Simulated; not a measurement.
# A test for a periodic distortion in a T-NbTe2 monolayer in a cell of 2 units, part 3 of 4

Does a charge-density wave form in a T-NbTe2 monolayer in a cell of 2 units, and how would photoemission show it? Spin–orbit coupling is left out of the bands unless a step names it.

DFT, PBE, plane-wave PAW, default files, scalar-relativistic (the session's first sound run).

So far, work function, upper face (eV): step 2 (the plain sheet) 4.62; step 3 (relaxation) 4.63.

### 4. Effective bands

The supercell folds the bands of 2 small cells together. Projecting each state on the small cell's wave vectors undoes that and gives the initial-state part of what angle-resolved photoemission maps, without matrix elements.

The input, input.yaml:

```yaml
crystal:
  lattice:
    - [5.580696118, 3.222016407, 0.0]
    - [-1.86023204, 3.222016407, 0.0]
    - [0.0, 0.0, 18.6365772019]
  atoms:
    - { symbol: Te, position: [0.6767166729, 0.0128057387, 0.5977818112] }
    - { symbol: Te, position: [0.1767641099, 0.5127479923, 0.5977807336] }
    - { symbol: Nb, position: [0.009561224, 0.0126854251, 0.4995179531] }
    - { symbol: Nb, position: [0.5095475316, 0.5126540578, 0.4995230319] }
    - { symbol: Te, position: [0.8423328379, 0.5125636063, 0.401260787] }
    - { symbol: Te, position: [0.3423587737, 1.0126141198, 0.4012568231] }
kpoints:
  mp_grid: { grid: [8, 12, 1] }
scf:
  occupations: { method: fermi_dirac, width: 0.02 }
  n_extra_bands: 11
hamiltonian:
  xc: pbe
  pseudopotentials: { kind: paw }
output:
  forces: true
  write_potential: true
  volumetric_format: []
  efg: { contact_densities: true }
  dos:
    projected: true
    de: 0.05
    e_range: [-30, 12]
    method: { smearing: { sigma: 0.15, scheme: gaussian } }
  eigenstates:
    kpoints:
      - [0.0, 0.33333333, 0.0]
      - [-0.05, 0.31666667, 0.0]
      - [-0.1, 0.3, 0.0]
      - [-0.15, 0.28333333, 0.0]
      - [-0.2, 0.26666667, 0.0]
      - [-0.25, 0.25, 0.0]
      # [... 39 more points ...]
      - [0.0, 0.26666667, 0.0]
      - [0.0, 0.3, 0.0]
    e_range: [-4.0, 2.5]
    unfold: { supercell_matrix: [[2, 1, 0], [0, 1, 0], [0, 0, 1]] }
```

Launch:

```sh
dft run input.yaml --threads 4 --pin off --max-ram 12288MiB --backend cpu --events-out ev --progress --plain --runs-dir out
```

Numbers of over 12 decimals in the logs are rounded to 6 here.

Output:

```text
[...]
Nb, Te: output.efg is read without spin–orbit coupling, which moves field gradients at and beside such atoms by some per cent and up to a factor of two; PAW files take it under magnetization.noncollinear and magnetization.spin_orbit
[...]
Crystal: 6 atoms, lattice volume = 446.808 Å³
Basis set: ecut = 420 eV, 8771 PW (Γ), exchange–correlation on 90×50×250 points (8 copies of the dense FFT grid, shifted against one another)
Bands: 56, of which v1, the nominal top of the filled ones, is band 45 counted from 1 (44 counted from 0)
Symmetry: 1 space group operations
[...]
k-points: 50 of 96 (time reversal used)
[...]
SCF iter   1: F=—  HF=-37026.877843 eV  |F-HF|=—  |Δ(HF+E_count)|=         —  Δρ=1.72e-3  dr2=1.58e-2  ethr=1.77e-3  ⟨swp⟩=8.3  Hψ=11720  notcnv=0  defer=14
[...]
SCF iter   7: F=-37026.878209 eV  HF=-37026.878209 eV  |F-HF|=8.16e-9  |Δ(HF+E_count)|=   3.77e-7  Δρ=2.67e-6  dr2=6.93e-8  ethr=1.11e-10  ⟨swp⟩=21.7  Hψ=23168  notcnv=0
SCF 1 converged in 7 iterations: F = -37026.878209 eV  dr2 = 6.93e-8
[...]
SCF converged after 7 iterations
Free energy (F): -37026.878209 eV
[...]
Internal energy: -37026.869228 eV  (E = F + TS)
E sigma→0 (E₀):  -37026.873719 eV
Entropy (-TS):   -0.008981 eV (-1.497 meV/atom)
Fermi energy:    1.211131 eV
[...]
--- Forces (eV/Å), atoms counted from 1 ---
  atom   1  Te    -0.00033697    -0.00289872    -0.01330335
  atom   2  Te    -0.00358959    -0.00347104    -0.01307204
  atom   3  Nb    -0.00039346    -0.00056336     0.00055811
  atom   4  Nb    -0.00057663     0.00062067    -0.00083630
  atom   5  Te     0.00276727     0.00390195     0.01310816
  atom   6  Te     0.00212908     0.00240976     0.01354704
  max |Σ_I F_I| component: 1.62e-6 eV/Å
--- PAW observables at the nuclei: V_zz in 10²¹ V/m², potentials from the cell's mean, atoms counted from 1 ---
  atom   1  Te V_zz =   -16.385974   η = 0.0381   by run symmetry: allowed
            electrostatic potential = -8639.076085 V   contact ρ = 1468737.466941 e/Å³
  atom   2  Te V_zz =   -16.386319   η = 0.0371   by run symmetry: allowed
            electrostatic potential = -8639.076022 V   contact ρ = 1468737.467843 e/Å³
  atom   3  Nb V_zz =    -8.694417   η = 0.0439   by run symmetry: allowed
            electrostatic potential = -6125.632222 V   contact ρ = 540900.001016 e/Å³
  atom   4  Nb V_zz =    -8.695841   η = 0.0434   by run symmetry: allowed
            electrostatic potential = -6125.632369 V   contact ρ = 540900.004283 e/Å³
  atom   5  Te V_zz =   -16.387575   η = 0.0372   by run symmetry: allowed
            electrostatic potential = -8639.076073 V   contact ρ = 1468737.467392 e/Å³
  atom   6  Te V_zz =   -16.384635   η = 0.0368   by run symmetry: allowed
            electrostatic potential = -8639.076018 V   contact ρ = 1468737.468886 e/Å³
--- Band table (eV; the first three rows and the last of 50) ---
  k-point 0: bands = [... 41 lower, 0.3642, 0.5914, 1.1656, 1.3079, 1.3140, 2.2116, 2.2162, 2.6470, ... 7 higher]
  k-point 1: bands = [... 41 lower, -0.2954, 0.9266, 1.0318, 1.0683, 1.2161, 2.2142, 2.3708, 2.6516, ... 7 higher]
  k-point 2: bands = [... 41 lower, -0.1438, 0.1404, 0.6371, 1.2125, 1.4547, 2.3193, 2.4923, 2.6655, ... 7 higher]
  k-point 49: bands = [... 41 lower, -0.6987, 0.3667, 0.3672, 0.5905, 0.5906, 2.6483, 2.6484, 3.1428, ... 7 higher]
```

Wall time 75 s (4 threads of Arm Neoverse V1, shared host); peak memory 1.6 GiB.

Numbers from this step:

```yaml
free_energy: -37026.8782 eV
energy_at_zero_smearing: -37026.8737 eV
smearing_term_ts: 0.008981 eV
fermi_energy: 1.211 eV
dos_at_the_fermi_level: 5.271 states/eV/cell
work_function_upper_face: 4.635 eV
work_function_lower_face: 4.635 eV
```

A(k,E), total over k along the path and E. Zero: Fermi level.

Ten even steps from '0' (0.09 eV⁻¹) to '9' (3.95 eV⁻¹), each cell a mean:
```
875332344567776443211110011148
356654321234543221100000000143
112453211112221110000000001321
001134211123432110000000002310
000012333347974211000000023100
000001233469997542100000131000
000000112365356544321111320000
000000012452124444554444300000
000000124431013334567765200000
000000243420002433333344200000
000002323521012444211112310000
000013236542124544421111320000
000132366334343342342111241000
001332564335754454344444464110
123325634446864354445554445421
555346323225453123224554435455
876574231132123113111223345678
666962221231002312211222246776
446752322310001221312333345644
124334423100000132433333322421
133125541000000013452111101231
242126730000000002552000000142
```
Columns: k along the path (Å⁻¹) from 0 to 2.66; rows upwards: E (eV) from -3.7 to 1.12.

Peaks of A(k,E) at the labelled points: for each region the eleven nearest the zero at most, each over 6 % of that point's highest, and the highest may be left out; weight and spread sum the levels within three half widths or 0.3 eV, so near peaks share levels. Peaks of the spectral function:

```csv
point,weight on,E (eV),A (1/eV),weight near the peak,rms spread of levels (eV)
K,total,-2.5,3.715,3,0.151
K,total,1.14,4.581,3,0.044
Γ,total,-2,4.277,3,0.077
Γ,total,0.06,4.489,3,0.069
Γ,total,1,3.409,2,0.002
M,total,-3.06,1.777,1,0
M,total,-2.3,2.08,2,0.202
M,total,-1.94,2.062,2,0.202
M,total,-0.76,2.511,2,0.114
```

The DOS has structure finer than the step of the table below, so its rows give means over 0.5 eV, whole bins alone (the curve runs from -14.1 to 3.92 eV). Peaks (eV: height): total -3.98: 10.4, -1.98: 10.4, 1.43: 8.57, 3.52: 8.62; Te 5p -3.98: 7.75, -2.88: 4.80, -1.98: 6.65, 3.52: 3.48; Nb 4d -1.98: 3.27, -0.07: 4.07, 1.43: 6.21, 3.52: 3.44; Te 5s -10.57: 7.24; Nb 5s -11.97: 0.432, -4.47: 0.414, 1.73: 0.258, 3.52: 0.580.

* holds the states left over by the projection beside any projected weight of its own. DOS against E, zero at the Fermi level; means over each step; values in states/eV/cell:

| E (eV) | total | Te 5p | Nb 4d | Te 5s | Nb 5s | Nb 5p* | Te 4d |
| --- | --- | --- | --- | --- | --- | --- | --- |
| -13.0 | 0 | 0 | 0 | 0 | 0 | 0 | 0 |
| -12.5 | 0.100 | 9.5e-4 | 2.3e-4 | 0.0616 | 0.0371 | 5.9e-5 | 1.4e-6 |
| -12.0 | 1.14 | 0.0238 | 0.00413 | 0.733 | 0.378 | 0.00280 | 3.6e-5 |
| -11.5 | 2.48 | 0.0798 | 0.0570 | 1.96 | 0.369 | 0.0167 | 1.4e-4 |
| -11.0 | 6.02 | 0.171 | 0.547 | 4.97 | 0.297 | 0.0340 | 3.5e-4 |
| -10.5 | 6.13 | 0.0858 | 0.574 | 5.33 | 0.0992 | 0.0369 | 2.9e-4 |
| -10.0 | 0.126 | 0.00139 | 0.00833 | 0.115 | 5.2e-4 | 9.8e-4 | 5.5e-6 |
| -9.5 | 0 | 0 | 0 | 0 | 0 | 0 | 0 |
| -9.0 | 0 | 0 | 0 | 0 | 0 | 0 | 0 |
| -8.5 | 0 | 0 | 0 | 0 | 0 | 0 | 0 |
| -8.0 | 0 | 0 | 0 | 0 | 0 | 0 | 0 |
| -7.5 | 0 | 0 | 0 | 0 | 0 | 0 | 0 |
| -7.0 | 0 | 0 | 0 | 0 | 0 | 0 | 0 |
| -6.5 | 0 | 0 | 0 | 0 | 0 | 0 | 0 |
| -6.0 | 0 | 0 | 0 | 0 | 0 | 0 | 0 |
| -5.5 | 0.0803 | 0.0507 | 0.0181 | 4.9e-4 | 0.0105 | 5.7e-4 | 2.7e-5 |
| -5.0 | 1.54 | 0.968 | 0.342 | 0.0265 | 0.186 | 0.0127 | 5.5e-4 |
| -4.5 | 3.25 | 2.05 | 0.694 | 0.136 | 0.334 | 0.0327 | 0.00120 |
| -4.0 | 7.20 | 5.25 | 1.36 | 0.194 | 0.271 | 0.125 | 0.00186 |
| -3.5 | 4.06 | 2.67 | 1.06 | 0.110 | 0.153 | 0.0620 | 0.00140 |
| -3.0 | 6.76 | 4.24 | 2.10 | 0.215 | 0.0969 | 0.105 | 0.00234 |
| -2.5 | 6.93 | 4.16 | 2.41 | 0.211 | 0.0601 | 0.0822 | 0.00279 |
| -2.0 | 8.18 | 5.23 | 2.59 | 0.164 | 0.0459 | 0.145 | 0.00341 |
| -1.5 | 5.14 | 3.68 | 1.20 | 0.122 | 0.0299 | 0.103 | 0.00146 |
| -1.0 | 3.07 | 1.90 | 1.04 | 0.0487 | 0.0173 | 0.0648 | 0.00110 |
| -0.5 | 3.05 | 1.37 | 1.59 | 0.0243 | 0.00969 | 0.0621 | 0.00135 |
| 0.0 | 4.43 | 1.24 | 3.08 | 0.0214 | 0.0109 | 0.0872 | 0.00221 |
| 0.5 | 2.00 | 0.651 | 1.30 | 0.00249 | 0.0140 | 0.0366 | 6.9e-4 |
| 1.0 | 6.01 | 2.35 | 3.46 | 0.0415 | 0.0493 | 0.113 | 0.00129 |
| 1.5 | 7.75 | 1.81 | 5.68 | 0.0236 | 0.133 | 0.101 | 9.4e-4 |
| 2.0 | 3.08 | 0.518 | 2.38 | 0.0156 | 0.0989 | 0.0732 | 5.7e-4 |
| 2.5 | 4.30 | 1.55 | 2.17 | 0.169 | 0.0380 | 0.370 | 0.00291 |
| 3.0 | 3.73 | 1.61 | 1.66 | 0.131 | 0.0280 | 0.299 | 0.00197 |
| 3.5 | 6.77 | 2.83 | 2.74 | 0.240 | 0.352 | 0.600 | 0.00296 |

This run's widths, added to any smearing of the DOS itself: Gaussian 0.15 eV, Lorentzian 0.2 eV plus 0.03 an eV of depth. The intensity by binding energy, zero at the Fermi level; values in % of the maximum within 13 eV:

```csv
binding energy (eV),21.2 eV,100 eV,400 eV,1486.7 eV,8047.8 eV
-1,2.15,1.11,2.23,1.97,0.912
0,44.5,16.5,45.9,31.5,9.31
1,44.3,23.3,44.3,43.0,20.8
2,99.1,54.3,99.0,99.2,49.6
3,80.4,46.0,81.3,82.1,42.2
4,67.5,45.0,67.3,79.3,45.6
5,18.3,12.5,18.8,21.1,12.0
6,2.31,1.98,2.64,2.97,1.92
7,1.09,1.49,1.57,1.85,1.46
8,0.759,1.96,1.64,2.05,1.95
9,0.819,4.16,2.97,3.88,4.15
10,2.85,23.3,15.5,20.7,23.4
11,9.99,87.8,58.1,77.9,87.9
12,-,22.7,13.7,19.5,22.6
13,-,3.94,2.54,3.49,3.93
14,-,1.60,1.08,1.46,1.59
```

Maxima picked by a test of local sharpness, so broad peaks and shoulders can be missing; peaks within 0.45 eV of a curve's cut are left out. Valence peaks, by row:

```
photon energy (eV)  binding energy (eV)  height (% of the maximum within 13 eV)  main shell  its share (%)
              21.2                 3.95                                   70.13       Te 5p          56.46
              21.2                    2                                     100       Nb 4d          57.22
              21.2                 0.15                                   63.41       Nb 4d          83.39
               100                10.75                                     100       Te 5s          94.74
               100                 3.95                                   46.45       Te 5p          69.19
               100                    2                                   54.71       Te 5p          63.32
               100                 0.15                                   23.78       Nb 4d          59.03
               400                10.75                                   67.16       Te 5s          79.62
               400                 3.95                                   69.79       Te 5p          49.43
               400                 2.05                                     100       Nb 4d          61.13
               400                 0.15                                   65.31       Nb 4d          84.97
              1487                10.75                                   89.03       Te 5s          90.28
              1487                 3.95                                   81.93       Te 5p          74.17
              1487                    2                                     100       Te 5p           65.5
              1487                 0.15                                   45.31       Nb 4d          62.42
              8048                10.75                                     100       Te 5s          97.56
              8048                 3.95                                   46.97       Te 5p          85.64
              8048                 2.85                                   44.14       Te 5p          83.14
              8048                 1.95                                   50.29       Te 5p          87.09
```

From the Fermi level. Planar mean, electrostatic potential against z:

z (Å), planar mean, electrostatic potential (eV) and a bar from the least value:
```
        0        4.6 ##############################
        1        4.6 ##############################
        2        4.6 ##############################
        3        4.6 ##############################
        4        4.6 ##############################
        5        4.6 ##############################
        6        3.7 ############################
        7       -2.3 #################
        8       -3.5 ###############
        9      -11.5 
       10       -5.7 ###########
       11        0.0 #####################
       12       -0.7 ####################
       13        4.3 #############################
       14        4.6 ##############################
       15        4.6 ##############################
       16        4.6 ##############################
       17        4.6 ##############################
       18        4.6 ##############################
```

Shapes are the site's partial DOS without matrix elements, which overweights lines from ligand s bands. Intensity, Nb L-beta2 against emission energy less the core level's binding energy, zero at the Fermi level; read off at these points:

emission energy less the core level's binding energy (eV), intensity, Nb L-beta2 (% of the unpolarised maximum) and a bar:
```
   -14.00        2.3 
   -13.50        2.8 
   -13.00        3.6 
   -12.50        4.9 #
   -12.00        7.0 #
   -11.50       10.3 ##
   -11.00       13.3 ###
   -10.50       13.5 ###
   -10.00       10.8 ###
    -9.50        8.2 ##
    -9.00        6.8 #
    -8.50        6.4 #
    -8.00        6.7 #
    -7.50        7.5 ##
    -7.00        9.1 ##
    -6.50       11.6 ###
    -6.00       15.9 ####
    -5.50       23.0 ######
    -5.00       33.9 ##########
    -4.50       47.7 ##############
    -4.00       62.5 ###################
    -3.50       77.0 #######################
    -3.00       90.8 ###########################
    -2.50       99.3 ##############################
    -2.38       99.9 ##############################
    -2.00       97.3 #############################
    -1.50       87.1 ##########################
    -1.00       78.2 #######################
    -0.50       71.5 #####################
     0.00       58.0 #################
     0.50       38.5 ###########
     1.00       24.0 #######
```

Window up to 3.9 eV. Shell moments, by row:

| element | shell | occupied states an atom | centre of occupied part (eV) | rms width of occupied part (eV) | centre up to the window's top (eV) | rms width up to the window's top (eV) |
| --- | --- | --- | --- | --- | --- | --- |
| Te | 5s | 1.805 | -10.22 | 2.336 | -9.637 | 3.541 |
| Te | 5p | 4.084 | -2.764 | 1.495 | -1.435 | 2.598 |
| Nb | 5s | 0.6002 | -7.61 | 3.893 | -5.131 | 5.58 |
| Nb | 5p* | 0.2343 | -3.186 | 2.818 | 0.7155 | 3.374 |
| Nb | 4d | 4.326 | -2.778 | 2.528 | -0.2491 | 2.952 |

Recipe: projected DOS times atomic cross section and asymmetry factor (unpolarised light, 90° from the beam), occupied states only, Fermi edge at 300 K, a Lorentzian width of 0.2 eV growing by 0.03 eV per eV of binding energy, and a resolution of 0.15 eV. Each atom is damped by exp[−depth/(λ cos θ)], θ = 0° from the normal, λ from the universal curve. Curves are cut 10 eV under the photon energy, above any shell that the free atom's threshold puts out of reach, or at the lower edge of the window: 11.2 eV at 21.2 eV, 14.1 eV at 100 eV, 14.1 eV at 400 eV, 14.1 eV at 1486.7 eV and 14.1 eV at 8047.8 eV. A star in tables and legends marks shells that hold the states left over by the projection (1.0 % of the filled ones), a stand-in for orbitals that the files don't project on. Matrix elements of the solid and inelastic losses aren't modelled, nor non-dipole terms, which matter above 3 keV.

How the area divides among the shells (%):

| shell | 21.2 eV | 100 eV | 400 eV | 1486.7 eV | 8047.8 eV |
| --- | --- | --- | --- | --- | --- |
| Te 5s | 0.3 | 47.0 | 20.8 | 28.9 | 50.9 |
| Te 5p | 41.0 | 33.9 | 28.6 | 46.5 | 44.6 |
| Nb 5s | 0.0 | 2.4 | 0.9 | 1.1 | 1.8 |
| Nb 4d | 58.6 | 15.9 | 49.3 | 23.2 | 2.6 |

States with weight above 0.08 nearest the zero at K of the zone, within the window kept, -4.0 to 1.1 eV (levels that the program groups as degenerate share a row):

| E (eV) | weight, total |
| --- | --- |
| -3.96 | 1.00 |
| -3.96 | 1.00 |
| -2.80 | 1.00 |
| -2.48 | 1.00 |
| -2.48 | 1.00 |
| 1.11 | 1.00 |
| 1.11 | 1.00 |

States with weight above 0.08 nearest the zero at Γ of the zone, within the window kept, -4.0 to 1.1 eV (levels that the program groups as degenerate share a row):

| E (eV) | weight, total |
| --- | --- |
| -2.04 | 1.00 |
| -2.03 | 1.00 |
| -1.87 | 1.00 |
| -0.05 | 1.00 |
| 0.10 | 1.00 |
| 0.10 | 1.00 |
| 1.00 | 1.00 |
| 1.00 | 1.00 |

States with weight above 0.08 nearest the zero at M of the zone, within the window kept, -4.0 to 1.1 eV (levels that the program groups as degenerate share a row):

| E (eV) | weight, total |
| --- | --- |
| -3.06 | 1.00 |
| -2.32 | 1.00 |
| -1.92 | 1.00 |
| -0.85 | 1.00 |
| -0.62 | 1.00 |

The largest force component on a free atom is 0.014 eV/Å, so the atoms are at rest for these settings too. At the Fermi level the DOS is 5.27 states/eV a cell, and on the broadened curves Nb 4d holds 72 % of the total there.

[end of part 3 of 4]

[Logs are printed without paths, hosts, clocks, repeated set-up lines and the standing remarks that a program may print on its own settings, such as how far it seeks lower states.]

[Hosts, paths, dates, database ids (printed as entryN), source tags and the programs' standing remarks are cut or masked in the printed files.]

[Maps of the electrostatic potential energy from the program leave out the sawtooth potential of an applied field or a dipole correction, so their vacuum need not be flat; work functions include it.]
